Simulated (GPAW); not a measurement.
Consider TiCl3 (P6_3/mcm).

```
Ti Cl
1.0
     6.27000    0.00000    0.00000
    -3.13500    5.42998    0.00000
     0.00000    0.00000    5.82000
Ti Cl
2 6
Direct
  0.00000 0.00000 0.50000
  0.00000 0.00000 0.00000
  0.00000 0.68500 0.75000
  0.68500 0.68500 0.25000
  0.68500 0.00000 0.75000
  0.00000 0.31500 0.25000
  0.31500 0.31500 0.75000
  0.31500 0.00000 0.25000
```

Absorber: atom 3, with 2 Ti at 2.45 Å (bent, 73°, site symmetry m2m). Method: GPAW, LDA, excited-electron core hole (neutral cell), 8-atom cell with 5.8 Å between holes, 5×5×5 k points, dipole transitions, Gaussian full width 0.9 eV up to 4 eV, rising linearly to 3.5 eV at 25 eV.

Question: What does the Cl K edge look like?

Main maxima up to 24 eV above the zero (height): 1.4 eV (1.53), 7.4 eV (2.08) and 17.7 eV (1.46). A K edge sees empty p states; the first features are Cl p mixed into the empty d states of the Ti neighbours, and the broad ones above probably into the cations' higher empty bands. The total-energy difference is 2825.51 eV. One term is added: -17.80 eV, since the hole is spin-paired here and a spin-polarised one costs that much less in the free atom (computed apart). The photon energy is then 2807.71 eV. The functional leaves an error in such absolute values: in the free atom LDA prices this hole 9.7 eV below PBE (computed apart), and PBE is itself good to a few eV.

The Cl K spectrum (energy from the lowest empty level; intensity scaled to a mean of 1 over the first 20 eV; polarised curves are means over the symmetry-equivalent atoms):

| E (eV) | isotropic | ε ⊥ c | ε ∥ c |
| --- | --- | --- | --- |
| -2.0 | 0.00 | 0.00 | 0.00 |
| -1.5 | 0.00 | 0.00 | 0.00 |
| -1.0 | 0.01 | 0.01 | 0.00 |
| -0.5 | 0.14 | 0.19 | 0.05 |
| 0.0 | 0.51 | 0.62 | 0.31 |
| 0.5 | 0.62 | 0.53 | 0.81 |
| 1.0 | 1.10 | 0.78 | 1.75 |
| 1.5 | 1.51 | 1.43 | 1.67 |
| 2.0 | 0.71 | 0.80 | 0.54 |
| 2.5 | 0.10 | 0.12 | 0.06 |
| 3.0 | 0.02 | 0.02 | 0.01 |
| 3.5 | 0.05 | 0.06 | 0.03 |
| 4.0 | 0.15 | 0.17 | 0.11 |
| 4.5 | 0.41 | 0.43 | 0.37 |
| 5.0 | 0.94 | 0.93 | 0.96 |
| 5.5 | 1.46 | 1.41 | 1.58 |
| 6.0 | 1.67 | 1.63 | 1.75 |
| 6.5 | 1.82 | 1.84 | 1.79 |
| 7.0 | 2.01 | 1.99 | 2.04 |
| 7.5 | 2.08 | 2.00 | 2.23 |
| 8.0 | 1.95 | 1.87 | 2.11 |
| 8.5 | 1.69 | 1.62 | 1.83 |
| 9.0 | 1.31 | 1.24 | 1.44 |
| 9.5 | 0.91 | 0.86 | 1.00 |
| 10.0 | 0.65 | 0.64 | 0.68 |
| 10.5 | 0.53 | 0.55 | 0.48 |
| 11.0 | 0.50 | 0.55 | 0.38 |
| 11.5 | 0.54 | 0.62 | 0.38 |
| 12.0 | 0.61 | 0.69 | 0.46 |
| 12.5 | 0.67 | 0.72 | 0.58 |
| 13.0 | 0.68 | 0.69 | 0.67 |
| 13.5 | 0.67 | 0.64 | 0.72 |
| 14.0 | 0.66 | 0.63 | 0.73 |
| 14.5 | 0.71 | 0.68 | 0.76 |
| 15.0 | 0.81 | 0.79 | 0.84 |
| 15.5 | 0.95 | 0.94 | 0.98 |
| 16.0 | 1.13 | 1.11 | 1.16 |
| 16.5 | 1.29 | 1.27 | 1.32 |
| 17.0 | 1.40 | 1.40 | 1.42 |
| 17.5 | 1.46 | 1.47 | 1.43 |
| 18.0 | 1.45 | 1.48 | 1.38 |
| 18.5 | 1.39 | 1.44 | 1.28 |
| 19.0 | 1.30 | 1.36 | 1.19 |
| 19.5 | 1.21 | 1.25 | 1.13 |
| 20.0 | 1.13 | 1.15 | 1.10 |
| 20.5 | 1.07 | 1.06 | 1.10 |
| 21.0 | 1.03 | 0.99 | 1.09 |
| 21.5 | 0.99 | 0.96 | 1.07 |
| 22.0 | 0.97 | 0.94 | 1.04 |
| 22.5 | 0.96 | 0.94 | 1.00 |
| 23.0 | 0.95 | 0.94 | 0.95 |
| 23.5 | 0.93 | 0.94 | 0.91 |
| 24.0 | 0.91 | 0.92 | 0.88 |
| 24.5 | 0.89 | 0.90 | 0.85 |
| 25.0 | 0.87 | 0.88 | 0.85 |
| 25.5 | 0.86 | 0.87 | 0.85 |
| 26.0 | 0.87 | 0.87 | 0.88 |
| 26.5 | 0.90 | 0.89 | 0.92 |
| 27.0 | 0.94 | 0.92 | 0.97 |
| 27.5 | 0.99 | 0.97 | 1.03 |
| 28.0 | 1.05 | 1.03 | 1.08 |
| 28.5 | 1.11 | 1.10 | 1.14 |
| 29.0 | 1.18 | 1.17 | 1.18 |
| 29.5 | 1.24 | 1.25 | 1.22 |
| 30.0 | 1.30 | 1.33 | 1.26 |
| 30.5 | 1.37 | 1.40 | 1.29 |
| 31.0 | 1.42 | 1.47 | 1.33 |
| 31.5 | 1.46 | 1.51 | 1.36 |
| 32.0 | 1.48 | 1.53 | 1.39 |

The unit cell's mesh shows no gap over 0.35 eV. That is right for a metallic compound; for a small-gap or correlated insulator it would be the fault of the functional or of the assumed magnetic order, and the hole would be screened too well. The holes are only 5.8 Å apart, so the shape is probably not converged with cell size; no larger cell was run here. The mesh is coarse (0.23 Å⁻¹ between points), so small maxima may be mesh ripples. The structure is a published determination, not relaxed.

Run times and hardware (GPAW, LDA, TiCl3, 8 atoms, cutoff 430 eV), all on 4 MPI ranks of Intel Xeon 6975P-C (Granite Rapids), shared host:

| run | k-mesh | spectrum's k-mesh | empty bands | core hole | wall time |
| --- | --- | --- | --- | --- | --- |
| SCF | 5×5×4 | – | – | – | 28 s |
| core-level spectrum | 4×4×4 | 5×5×5 | 131 | XCH | 1.8 min |

[Banner, clock and machine lines of the logs are left out without a mark of their own.]

[Logs are printed without paths, hosts, clocks, repeated set-up lines and the standing remarks that a program may print on its own settings, such as how far it seeks lower states.]

[Hosts, paths, dates, database ids (printed as entryN), source tags and the programs' standing remarks are cut or masked in the printed files.]

[Lists of maxima count a maximum above −3 eV only where it reaches 4 % of the highest in the window and stands out from its surroundings by 2 % of it (1.5 % where it reaches 55 %); shoulders and weaker maxima are passed over, and of the rest the first, up to two pre-edge ones and the few strongest are named.]
